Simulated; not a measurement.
Records of electronic-structure calculations.

### Ti2Ga3: unfolded bands

It takes space group P4/m (No. 83, tetragonal). Conventional cell: a = 6.284 Å, b = 6.284 Å, c = 4.010 Å, α = 90.00°, β = 90.00°, γ = 90.00°. Nearest to Ga lie 6 Ga at 2.71 to 2.95 Å and 6 Ti at 2.72 to 2.85 Å. Nearest to Ga lie 4 Ti at 2.64 Å and 8 Ga at 2.90 Å. Nearest to Ga lie 4 Ga at 2.72 Å and 8 Ti at 2.90 Å. Nearest to Ti lie 9 Ga at 2.64 to 2.90 Å and 1 Ti at 2.87 Å. Farther neighbours are not listed.

```xyz
10
Lattice="6.2840 0.0000 0.0000 0.0000 6.2840 0.0000 0.0000 0.0000 4.0100" Properties=species:S:1:pos:R:3 pbc="T T T"
Ga    2.4570    5.1152    0.0000
Ga    5.1152    3.8270    0.0000
Ga    3.8270    1.1688    0.0000
Ga    1.1688    2.4570    0.0000
Ga    3.1420    3.1420    2.0050
Ga    0.0000    0.0000    0.0000
Ti    0.7855    4.3422    2.0050
Ti    4.3422    5.4985    2.0050
Ti    5.4985    1.9418    2.0050
Ti    1.9418    0.7855    2.0050
```

| Item | Value |
| --- | --- |
| method | DFT, r2SCAN, plane-wave PAW, default files, scalar-relativistic |
| program | unnamed code |
| settings | cutoff 500 eV, 6×6×8 k-mesh, Fermi-Dirac occupations, smearing width 0.05 eV, photon energies (21.2, 40.8, 100, 1486.7, 9251.7) eV, gaussian fwhm 0.2 eV, lorentzian fwhm at zero 0.1 eV, lorentzian slope 0.03 eV per eV, sample temperature 300 K, light linear, emission gaussian fwhm 0.8 eV, DOS k mesh 8×8×12, DOS method tetrahedron, spectral half width 0.2 eV, supercell matrix ([-2, 2, 1], [1, -1, 2], [1, 1, -1]), paw |
| cost | 1 run, 50 s in all on 4 threads of AMD EPYC 9R14 (Zen 4), shared host (the runs of this entry) |
| notes | At 1486.7 eV the valence spectrum has its highest listed peaks within 13 eV at 1.7 eV (Ga 4p), 2.0 eV (Ga 4p), 5.9 eV (Ga 4s), 6.5 eV (Ga 4s) and 7.2 eV (Ga 4s), and the deeper Ga 3d line at 15.2 eV is higher still (without the spin–orbit splitting that a measurement shows). |
| least gap of the main run, on its meshes and path | under 0.05 eV or none |
| weight of the stored levels near the edges (6 eV each way at most) held by levels of under half a state | 93 %, in 20.0 levels a point |
| strongest listed peak within 13 eV of the zero, at 1486.7 eV | 2.0 eV binding, mostly Ga 4p |
| strongest listed peak within 13 eV of the zero, at 21.2 eV | 0.7 eV binding, mostly Ti 3d |
| Ti 3d centre of the filled part | -1.92 eV (3.0 states an atom) |

In Ti2Ga3, 0 % of the unfolded weight of the stored levels near the edges (6 eV each way at most) lies in levels of weight 0.8 or more, which follow one band of the small cell, and 93 % in levels under 0.5; close or degenerate levels can share a band's weight without a visible splitting, and the cell has no clear gap on its mesh. At 21.2 eV the valence spectrum has its highest listed peaks within 10.8 eV at 0.7 eV (Ti 3d), 1.1 eV (Ti 3d) and 1.6 eV (Ti 3d).

[Logs are printed without paths, hosts, clocks, repeated set-up lines and the standing remarks that a program may print on its own settings, such as how far it seeks lower states.]

[Hosts, paths, dates, database ids (printed as entryN), source tags and the programs' standing remarks are cut or masked in the printed files.]

[Maps of the electrostatic potential energy from the program leave out the sawtooth potential of an applied field or a dipole correction, so their vacuum need not be flat; work functions include it.]
